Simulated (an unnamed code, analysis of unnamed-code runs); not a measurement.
**Monovacancy in Cu: vacancy formation, PBE-D3(BJ)**

Aim: the vacancy formation of the monovacancy in Cu, to be set beside the measurement. Set-up: PBE-D3(BJ), 64-site cell, PBE-D3(BJ) lattice, 420 eV, k: 3x3x3 Gamma-centred. The model is a cell of 64 host atoms with 1 Cu taken out. The formation energy is the energy of the cell with the vacancy less that of the same number of atoms in the perfect cell.

Measured beforehand: Vacancy formation energy: 1.28 eV (quoted in “Nonuniversal structure of point defects in face-centered cubic metals”, 2021, Pui-Wai Ma and S. L. Dudarev, quoting earlier work (1991)). Vacancy formation energy: 1.19 eV (quoted in “Vacancy-formation energies for fcc and bcc transition metals”, 1995, T. Korhonen, M. J. Puska, R. M. Nieminen, quoting earlier work (1992)). The calculation is set beside it at the end.

Method: plane-wave PAW DFT, PBE-D3(BJ); relaxation of all atoms of a defect supercell, in the unnamed code.

## (1) Starting point

The cell holds 63 atoms: 63 Cu. Cell: a = 10.081 Å, b = 10.081 Å, c = 10.081 Å, α = 60.0°, β = 60.0°, γ = 60.0°. It derives from Cu (space group Fm-3m). Nearest the centre at fractional (0.500, 0.500, 0.500): Cu43 at 2.52 Å, Cu58 at 2.52 Å, Cu46 at 2.52 Å, Cu28 at 2.52 Å, Cu40 at 2.52 Å, Cu31 at 2.52 Å, Cu57 at 2.52 Å, Cu54 at 2.52 Å.

The host's primitive cell comes from a first run (plane-wave PAW DFT, PBE-D3(BJ); relaxation of the host's cell and atoms): vectors of 2.520, 2.520 and 2.520 Å. That is 11.32 Å³ an atom, 4.2 % under the diffraction cell's volume. The supercell is built on it.

## (2) Relaxation, charge 0

Every later number rests on the structure around the defect, so the atoms are relaxed at the host's lattice first.

The input, relax/input.yaml:

```yaml
relax:
  f_tol: 0.02
  max_steps: 80
  escape_saddle: false
crystal:
  lattice:
    - [0.0, 7.12817514, 7.12817514]
    - [7.12817514, 0.0, 7.12817514]
    - [7.12817514, 7.12817514, 0.0]
  atoms:
    - { symbol: Cu, position: [0.0, 0.0, 0.0] }
    - { symbol: Cu, position: [0.0, 0.0, 0.25] }
    - { symbol: Cu, position: [0.0, 0.0, 0.5] }
    - { symbol: Cu, position: [0.0, 0.0, 0.75] }
    - { symbol: Cu, position: [0.0, 0.25, 0.0] }
    - { symbol: Cu, position: [0.0, 0.25, 0.25] }
    - { symbol: Cu, position: [0.0, 0.25, 0.5] }
    - { symbol: Cu, position: [0.0, 0.25, 0.75] }
    - { symbol: Cu, position: [0.0, 0.5, 0.0] }
    - { symbol: Cu, position: [0.0, 0.5, 0.25] }
    - { symbol: Cu, position: [0.0, 0.5, 0.5] }
    - { symbol: Cu, position: [0.0, 0.5, 0.75] }
    - { symbol: Cu, position: [0.0, 0.75, 0.0] }
    - { symbol: Cu, position: [0.0, 0.75, 0.25] }
    - { symbol: Cu, position: [0.0, 0.75, 0.5] }
    - { symbol: Cu, position: [0.0, 0.75, 0.75] }
    - { symbol: Cu, position: [0.25, 0.0, 0.0] }
    - { symbol: Cu, position: [0.25, 0.0, 0.25] }
    - { symbol: Cu, position: [0.25, 0.0, 0.5] }
    - { symbol: Cu, position: [0.25, 0.0, 0.75] }
    - { symbol: Cu, position: [0.25, 0.25, 0.0] }
    - { symbol: Cu, position: [0.25, 0.25, 0.25] }
    - { symbol: Cu, position: [0.25, 0.25, 0.5] }
    - { symbol: Cu, position: [0.25, 0.25, 0.75] }
    - { symbol: Cu, position: [0.25, 0.5, 0.0] }
    - { symbol: Cu, position: [0.25, 0.5, 0.25] }
    - { symbol: Cu, position: [0.25, 0.5, 0.5] }
    - { symbol: Cu, position: [0.25, 0.5, 0.75] }
    - { symbol: Cu, position: [0.25, 0.75, 0.0] }
    - { symbol: Cu, position: [0.25, 0.75, 0.25] }
    - { symbol: Cu, position: [0.25, 0.75, 0.5] }
    - { symbol: Cu, position: [0.25, 0.75, 0.75] }
    - { symbol: Cu, position: [0.5, 0.0, 0.0] }
    - { symbol: Cu, position: [0.5, 0.0, 0.25] }
    - { symbol: Cu, position: [0.5, 0.0, 0.5] }
    - { symbol: Cu, position: [0.5, 0.0, 0.75] }
    - { symbol: Cu, position: [0.5, 0.25, 0.0] }
    - { symbol: Cu, position: [0.5, 0.25, 0.25] }
    - { symbol: Cu, position: [0.5, 0.25, 0.5] }
    - { symbol: Cu, position: [0.5, 0.25, 0.75] }
    - { symbol: Cu, position: [0.5, 0.5, 0.0] }
    - { symbol: Cu, position: [0.5, 0.5, 0.25] }
    - { symbol: Cu, position: [0.5, 0.5, 0.75] }
    - { symbol: Cu, position: [0.5, 0.75, 0.0] }
    - { symbol: Cu, position: [0.5, 0.75, 0.25] }
    - { symbol: Cu, position: [0.5, 0.75, 0.5] }
    - { symbol: Cu, position: [0.5, 0.75, 0.75] }
    - { symbol: Cu, position: [0.75, 0.0, 0.0] }
    - { symbol: Cu, position: [0.75, 0.0, 0.25] }
    - { symbol: Cu, position: [0.75, 0.0, 0.5] }
    - { symbol: Cu, position: [0.75, 0.0, 0.75] }
    - { symbol: Cu, position: [0.75, 0.25, 0.0] }
    - { symbol: Cu, position: [0.75, 0.25, 0.25] }
    - { symbol: Cu, position: [0.75, 0.25, 0.5] }
    - { symbol: Cu, position: [0.75, 0.25, 0.75] }
    - { symbol: Cu, position: [0.75, 0.5, 0.0] }
    - { symbol: Cu, position: [0.75, 0.5, 0.25] }
    - { symbol: Cu, position: [0.75, 0.5, 0.5] }
    - { symbol: Cu, position: [0.75, 0.5, 0.75] }
    - { symbol: Cu, position: [0.75, 0.75, 0.0] }
    - { symbol: Cu, position: [0.75, 0.75, 0.25] }
    - { symbol: Cu, position: [0.75, 0.75, 0.5] }
    - { symbol: Cu, position: [0.75, 0.75, 0.75] }
basis:
  ecutwfc: 420
  xc_grid: 2
hamiltonian:
  xc: pbe
  dispersion: d3bj
kpoints:
  mp_grid: { grid: [3, 3, 3] }
scf:
  occupations: { method: methfessel_paxton, width: 0.1 }
  max_iter: 120
output:
  forces: true
checkpoint:
  write: "../relax.run"
  compress: false
  write_wavefunctions: true
  write_every: 100000
```

Run with:

```sh
dft run input.yaml --threads 4 --pin off --max-ram 14131MiB --backend cpu --events-out ev --progress --plain --runs-dir out
```

Numbers of over 12 decimals in the logs are rounded to 6 here.

What it wrote:

```text
[... repeated set-up lines and file paths are left out, and long positions are rounded to six places ...]
Engine: dft, aarch64-unknown-linux-gnu
Pseudopotentials: kind: paw
Pseudopotential: Cu, paw, valence charge 19, recommended cutoff 420 eV (normal), Cu.paw
Functional definition: PBE
  parameter kappa = 0.804
  parameter beta = 0.066725
  exchange = pbe_x(kappa = kappa, mu = beta*pi^2/3)
  correlation = pbe_c(beta = beta)
Crystal: 63 atoms, lattice volume = 724.378 Å³
Basis set: ecut = 420 eV, 14163 PW (Γ), exchange–correlation on 144×144×144 points (8 copies of the dense FFT grid, shifted against one another)
Bands: 719, of which v1, the nominal top of the filled ones, is band 599 counted from 1 (598 counted from 0)
Symmetry: 48 space group operations
Space group: Fm-3m (ITA 225), of the structure as read, at distance tolerance 9.0e-5 Å
k-points: 4 of 27
Non-local potential: Cu, projectors of the file, l = 0: 3, l = 1: 2, l = 2: 3, l = 3: 1
PAW form: soft (Blöchl's): semilocal exchange-correlation on the pseudo side does not see the compensation charge
PAW one-centre angular grid: Cu, 590 points (default); XC on 64 Gauss nodes
Initial density: superposition of atomic densities (neutral atoms: chi_scale 0, normalization atom), corrected by the library's trained network
Initial wavefunctions: pseudopotential atomic-orbital guess
Functional: x = pbe(κ = 0.804, μ = 0.219515), c = pbe(β = 0.066725)
SCF iter   1: F=—  HF=-417421.500373 eV  |F-HF|=—  |Δ(HF+E_count)|=         —  Δρ=2.03e-3  dr2=4.50e-2  ethr=1.77e-3  ⟨swp⟩=5.0  Hψ=9869  notcnv=0  defer=170
preconditioner: auto → Kerker (q_TF=auto, 2.967 Å⁻¹)  [metal: Δε(μ)=0.035 eV  Ē_g=10.364 eV  σ=0.100 eV  W_gap=0.29  n_scr=330 (ndim 8)  ℏωp=36.3 eV  f_vac=0.007  D(μ)=14.06/eV (n_scr^D=64)]
SCF iter   2: F=—  HF=-417421.499952 eV  |F-HF|=—  |Δ(HF+E_count)|=   4.21e-4  S|Δr|=    0.00e0  Δρ=7.60e-4  dr2=1.41e-2  ethr=3.76e-6  ⟨swp⟩=2.0  Hψ=3332  notcnv=0  defer=254
SCF iter   3: F=—  HF=-417421.499763 eV  |F-HF|=—  |Δ(HF+E_count)|=   1.89e-4  S|Δr|=    0.00e0  Δρ=5.19e-4  dr2=6.26e-3  ethr=1.18e-6  ⟨swp⟩=2.0  Hψ=2547  notcnv=0  defer=254
SCF iter   4: F=—  HF=-417421.498552 eV  |F-HF|=—  |Δ(HF+E_count)|=   1.21e-3  S|Δr|=    0.00e0  Δρ=1.53e-4  dr2=5.19e-4  ethr=5.23e-7  ⟨swp⟩=2.0  Hψ=2933  notcnv=0  defer=254
SCF iter   5: F=—  HF=-417421.498533 eV  |F-HF|=—  |Δ(HF+E_count)|=   1.92e-5  S|Δr|=    0.00e0  Δρ=5.61e-5  dr2=4.07e-5  ethr=4.34e-8  ⟨swp⟩=2.0  Hψ=3815  notcnv=0  defer=254
SCF iter   6: F=—  HF=-417421.498535 eV  |F-HF|=—  |Δ(HF+E_count)|=   1.43e-6  S|Δr|=    0.00e0  Δρ=4.31e-5  dr2=1.08e-5  ethr=8.35e-10  ⟨swp⟩=4.2  Hψ=10079  notcnv=0
SCF iter   7: F=-417421.498531 eV  HF=-417421.498534 eV  |F-HF|=2.63e-6  |Δ(HF+E_count)|=   6.41e-7  S|Δr|=    0.00e0  Δρ=1.48e-5  dr2=2.98e-6  ethr=8.35e-10  ⟨swp⟩=3.2  Hψ=7714  notcnv=0
SCF 1 converged in 7 iterations: F = -417421.498531 eV  dr2 = 2.98e-6
  greatest PAW one-centre occupation: 1.000 electrons in one spin orbital (limit 2), on the Cu atom at site 57 (counted from 0), in its partial waves of l = 0
relax step   1: F+E_penalty+E_count = -417421.49853130 eV  Δ(F+E_penalty+E_count) = +0.000e0 eV  max|allowed force component| = 1.892e-1 eV/Å  Δτ_max = 0.0000 Å  (7 SCF iters, dr2 threshold 1.00e-5 eV, accepted)
[... the SCF cycles and remarks between the steps are left out from here to the last step ...]
relax step   2: F+E_penalty+E_count = -417421.53275387 eV  Δ(F+E_penalty+E_count) = -3.422e-2 eV  max|allowed force component| = 1.231e-1 eV/Å  Δτ_max = 0.0121 Å  (6 SCF iters, dr2 threshold 2.24e-6 eV, accepted)
relax step   3: F+E_penalty+E_count = -417421.55632315 eV  Δ(F+E_penalty+E_count) = -2.357e-2 eV  max|allowed force component| = 6.056e-3 eV/Å  Δτ_max = 0.0221 Å  (8 SCF iters, dr2 threshold 9.47e-7 eV, accepted)
iter 1 solved again at ethr=6.71e-11 eV; its pass at ethr=3.10e-3 eV (dr2=8.04e-7 eV) is discarded
SCF iter   1: F=—  HF=-417421.556379 eV  |F-HF|=—  |Δ(HF+E_count)|=         —  Δρ=1.19e-5  dr2=8.04e-7  ethr=6.71e-11  ⟨swp⟩=1.0  Hψ=7949  notcnv=0  defer=368
SCF iter   2: F=—  HF=-417421.556324 eV  |F-HF|=—  |Δ(HF+E_count)|=   5.53e-5  S|Δr|=    0.00e0  Δρ=3.29e-6  dr2=1.74e-7  ethr=6.71e-11  ⟨swp⟩=2.0  Hψ=4711  notcnv=0  defer=368
SCF iter   3: F=—  HF=-417421.556324 eV  |F-HF|=—  |Δ(HF+E_count)|=   1.09e-8  S|Δr|=    0.00e0  Δρ=2.51e-6  dr2=1.17e-7  ethr=8.35e-12  ⟨swp⟩=3.0  Hψ=6636  notcnv=0
SCF iter   4: F=-417421.556324 eV  HF=-417421.556324 eV  |F-HF|=1.20e-8  |Δ(HF+E_count)|=   2.20e-8  S|Δr|=    0.00e0  Δρ=1.03e-6  dr2=1.68e-8  ethr=8.35e-12  ⟨swp⟩=3.5  Hψ=6949  notcnv=0
SCF 4 converged in 4 iterations: F = -417421.556324 eV  dr2 = 1.68e-8
relax step   4: F+E_penalty+E_count = -417421.55632394 eV  Δ(F+E_penalty+E_count) = -7.889e-7 eV  max|allowed force component| = 6.045e-3 eV/Å  Δτ_max = 0.0000 Å  (4 SCF iters, accepted)
NSCF: frozen V_eff on 4 k-points
the band table was solved once a step of the walk had ended and its energy, with any forces and stress, was formed, with the checks that follow a solve (8368 applications of the Hamiltonian). They found nothing against the state; [...]
SCF converged after 4 iterations
Stability not checked: this state was not tested for a lower state beside it, because cold or Methfessel-Paxton smearing, or corrected tetrahedra, fill the levels in a way that the test cannot read (fill_not_monotonic; see scf.lower_state_search)
Free energy (F): -417421.556324 eV
Harris-Foulkes:  -417421.556324 eV  (|F-HF|=1.20e-8)
Internal energy: -417421.586879 eV  (E = F + TS)
E sigma→0 (E₀):  -417421.563963 eV
Entropy (-TS):   0.030555 eV (0.485 meV/atom)
Fermi energy:    17.265023 eV
--- Per-component energies (eV) ---
  E_band       = -22058.050757
  E_kinetic    = 18926.598937
  E_local      = -254219.396745  (includes V_loc(G=0)·N_el)
  E_nonlocal   = 24527.145119
  E_hartree    = 112208.320675
  E_xc         = -5663.973477
  E_vxc        = -7310.882401  (∫ρ·V_xc dr)
  E_paw        = -104725.570119  (= ΣΔE_a)
  E_vpaw       = -28398.196626  (= ΣTr[D̂ρ^β])
  E_aug_tail   = 0.015325  (compensation charges beyond the density's cutoff)
  E_ewald      = -208436.937793
  E_disp       = -37.788801  (pairwise vdW)
  E_smearing   = 0.030555  (= −TS)
  E_closure    = -0.000000  (closes the sum)
  Σ components = -417421.556324   (vs F -417421.556324, Δ=0.00e0)
--- Forces (eV/Å), atoms counted from 1 ---
  atom   1  Cu    -0.00000000     0.00000000     0.00000000
  atom   2  Cu     0.00123939     0.00123939    -0.00000000
  [... 24 atoms left out ...]
  atom  27  Cu    -0.00000000    -0.00303973    -0.00303973
  atom  28  Cu     0.00303973    -0.00000000    -0.00303973
  [... 2 atoms left out ...]
  atom  31  Cu     0.00303973    -0.00303973    -0.00000000
  [... 8 atoms left out ...]
  atom  40  Cu     0.00000000     0.00303973    -0.00303973
  [... 1 atom left out ...]
  atom  42  Cu    -0.00303973    -0.00303973    -0.00000000
  atom  43  Cu     0.00303973     0.00303973    -0.00000000
  [... 1 atom left out ...]
  atom  45  Cu    -0.00000000    -0.00303973     0.00303973
  [... 8 atoms left out ...]
  atom  54  Cu    -0.00303973     0.00303973     0.00000000
  [... 2 atoms left out ...]
  atom  57  Cu    -0.00303973     0.00000000     0.00303973
  atom  58  Cu     0.00000000     0.00303973     0.00303973
  [... 5 atoms left out ...]
  max |Σ_I F_I| component: 1.10e-17 eV/Å
--- Band table (eV) ---
  k-point 0: bands = ["-95.3492", "-95.3324", "-95.3297", "-95.3297", [... 711 left out ...] "30.2441", "30.2441", "30.2441", "30.2623"]
  k-point 1: bands = ["-95.3492", "-95.3317", "-95.3303", "-95.3296", [... 711 left out ...] "30.0941", "30.1140", "30.1752", "30.1752"]
  [... further k-points left out ...]
--- Relaxed structure (4 steps of the walk, 4 accepted, 0 SCFs on fresh bases) ---
  F+E_penalty+E_count = -417421.55632394 eV   max|allowed force component| = 6.045e-3 eV/Å
  atoms:
    - { symbol: Cu, position: [0, 0, 0] }
    - { symbol: Cu, position: [0, 0, 0.249674] }
    [... 24 atoms left out ...]
    - { symbol: Cu, position: [0.253400, 0.5, 0.500000] }
    - { symbol: Cu, position: [0.253400, 0.500000, 0.746600] }
    [... 2 atoms left out ...]
    - { symbol: Cu, position: [0.253400, 0.746600, 0.5] }
    [... 8 atoms left out ...]
    - { symbol: Cu, position: [0.500000, 0.253400, 0.746600] }
    [... 1 atom left out ...]
    - { symbol: Cu, position: [0.5, 0.5, 0.253400] }
    - { symbol: Cu, position: [0.5, 0.5, 0.746600] }
    [... 1 atom left out ...]
    - { symbol: Cu, position: [0.500000, 0.746600, 0.253400] }
    [... 8 atoms left out ...]
    - { symbol: Cu, position: [0.746600, 0.253400, 0.5] }
    [... 2 atoms left out ...]
    - { symbol: Cu, position: [0.746600, 0.500000, 0.253400] }
    - { symbol: Cu, position: [0.746600, 0.5, 0.500000] }
    [... 5 atoms left out ...]
```

Elapsed: 3.7 min, on 4 threads of Arm Neoverse V2, shared host; peak memory 10 GiB; 14 min of CPU time.

The steps of the relaxation:

| step | energy less that of the first step (eV) | largest force component (eV/Å) |
| --- | --- | --- |
| 1 | 0.0000 | 0.1892 |
| 2 | -0.0342 | 0.1231 |
| 3 | -0.0578 | 0.0061 |
| 4 | -0.0578 | 0.0060 |

Forces are held to the 48 operations that the run works with; a distortion that breaks them can't arise in this run.

The atoms that moved most (Å):

| atom | dx | dy | dz | length |
| --- | --- | --- | --- | --- |
| Cu43 | -0.024 | -0.024 | 0.000 | 0.034 |
| Cu31 | -0.024 | 0.024 | 0.000 | 0.034 |
| Cu54 | 0.024 | -0.024 | 0.000 | 0.034 |
| Cu46 | -0.024 | 0.000 | -0.024 | 0.034 |
| Cu45 | 0.000 | 0.024 | -0.024 | 0.034 |
| Cu57 | 0.024 | 0.000 | -0.024 | 0.034 |
| Cu58 | 0.000 | -0.024 | -0.024 | 0.034 |
| Cu42 | 0.024 | 0.024 | 0.000 | 0.034 |

The atoms nearest to the centre after the run:

| atom | distance (Å) |
| --- | --- |
| Cu43 | 2.486 |
| Cu31 | 2.486 |
| Cu58 | 2.486 |
| Cu46 | 2.486 |
| Cu54 | 2.486 |
| Cu57 | 2.486 |
| Cu45 | 2.486 |
| Cu28 | 2.486 |
| Cu40 | 2.486 |
| Cu42 | 2.486 |
| Cu27 | 2.486 |
| Cu39 | 2.486 |

This step gave:

| Quantity | Value |
| --- | --- |
| free energy | -417421.5563 eV |
| smearing term TS | -0.03055 eV |

The relaxation ends 0.9 meV an atom lower, with a largest force component of 0.0060 eV/Å.

## (3) Defect-free supercell

The perfect cell is run with the same cutoff and k-points as the defect cell, so that sampling errors largely cancel in the difference.

This step: plane-wave PAW DFT, PBE-D3(BJ); single point of the defect-free supercell.

System of this step: The cell holds 64 atoms: 64 Cu. Cell: a = 10.081 Å, b = 10.081 Å, c = 10.081 Å, α = 60.0°, β = 60.0°, γ = 60.0°.

The input, host/input.yaml:

```yaml
crystal:
  lattice:
    - [0.0, 7.1281751422, 7.1281751422]
    - [7.1281751422, 0.0, 7.1281751422]
    - [7.1281751422, 7.1281751422, 0.0]
  atoms:
    - { symbol: Cu, position: [0.0, 0.0, 0.0] }
    - { symbol: Cu, position: [0.0, 0.0, 0.25] }
    - { symbol: Cu, position: [0.0, 0.0, 0.5] }
    - { symbol: Cu, position: [0.0, 0.0, 0.75] }
    - { symbol: Cu, position: [0.0, 0.25, 0.0] }
    - { symbol: Cu, position: [0.0, 0.25, 0.25] }
    - { symbol: Cu, position: [0.0, 0.25, 0.5] }
    - { symbol: Cu, position: [0.0, 0.25, 0.75] }
[... 50 atom lines left out ...]
    - { symbol: Cu, position: [0.75, 0.5, 0.5] }
    - { symbol: Cu, position: [0.75, 0.5, 0.75] }
    - { symbol: Cu, position: [0.75, 0.75, 0.0] }
    - { symbol: Cu, position: [0.75, 0.75, 0.25] }
    - { symbol: Cu, position: [0.75, 0.75, 0.5] }
    - { symbol: Cu, position: [0.75, 0.75, 0.75] }
basis:
  ecutwfc: 420
  xc_grid: 2
hamiltonian:
  xc: pbe
  dispersion: d3bj
kpoints:
  mp_grid: { grid: [3, 3, 3] }
scf:
  occupations: { method: methfessel_paxton, width: 0.1 }
  max_iter: 120
output:
  forces: true
```

What it wrote:

```text
[...]
Crystal: 64 atoms, lattice volume = 724.378 Å³
Basis set: ecut = 420 eV, 14163 PW (Γ), exchange–correlation on 144×144×144 points (8 copies of the dense FFT grid, shifted against one another)
Bands: 672, of which v1, the nominal top of the filled ones, is band 608 counted from 1 (607 counted from 0)
Symmetry: 3072 space group operations
[...]
k-points: 4 of 27
[...]
SCF iter   1: F=—  HF=-424048.895823 eV  |F-HF|=—  |Δ(HF+E_count)|=         —  Δρ=8.25e-4  dr2=1.25e-3  ethr=1.77e-3  ⟨swp⟩=3.8  Hψ=7237  notcnv=0  defer=73
[...]
SCF iter   5: F=-424048.905397 eV  HF=-424048.905397 eV  |F-HF|=1.62e-8  |Δ(HF+E_count)|=   1.11e-5  S|Δr|=    0.00e0  Δρ=8.33e-6  dr2=2.27e-7  ethr=5.96e-11  ⟨swp⟩=4.0  Hψ=9427  notcnv=0
SCF 1 converged in 5 iterations: F = -424048.905397 eV  dr2 = 2.27e-7
[...]
SCF converged after 5 iterations
[...]
Free energy (F): -424048.905397 eV
[...]
Internal energy: -424048.931242 eV  (E = F + TS)
E sigma→0 (E₀):  -424048.911858 eV
Entropy (-TS):   0.025845 eV (0.404 meV/atom)
Fermi energy:    17.641230 eV
[...]
```

Run time: 38 s. Hardware: 4 threads; peak memory 7.3 GiB.

Read from the output:

```yaml
free_energy: -424048.9054 eV
smearing_term_ts: -0.02584 eV
```

## (4) Summary of results

```json
{
 "energy gained by relaxing the atoms": "0.06 eV",
 "vacancy formation energy at fixed volume, 0 K": "1.58 eV",
 "time of the whole chain": "4.4 min on 4 threads"
}
```

Vacancy formation energy: computed 1.58 eV, measured 1.28 eV and 1.19 eV; 0.30 eV above the nearest measurement. The calculation is for 0 K; measured enthalpies come from near the melting point and hold vibrational and anharmonic parts. Semilocal functionals misjudge the energy of a vacancy's internal surface; LDA and PBEsol usually give larger values than PBE.

[Logs are printed without paths, hosts, clocks, repeated set-up lines and the standing remarks that a program may print on its own settings, such as how far it seeks lower states.]

[Hosts, paths, dates, database ids (printed as entryN), source tags and the programs' standing remarks are cut or masked in the printed files.]

[For some hosts the program warned that the k-mesh of the response run may be too coarse for force constants and the static dielectric constant; such warnings are not shown here.]
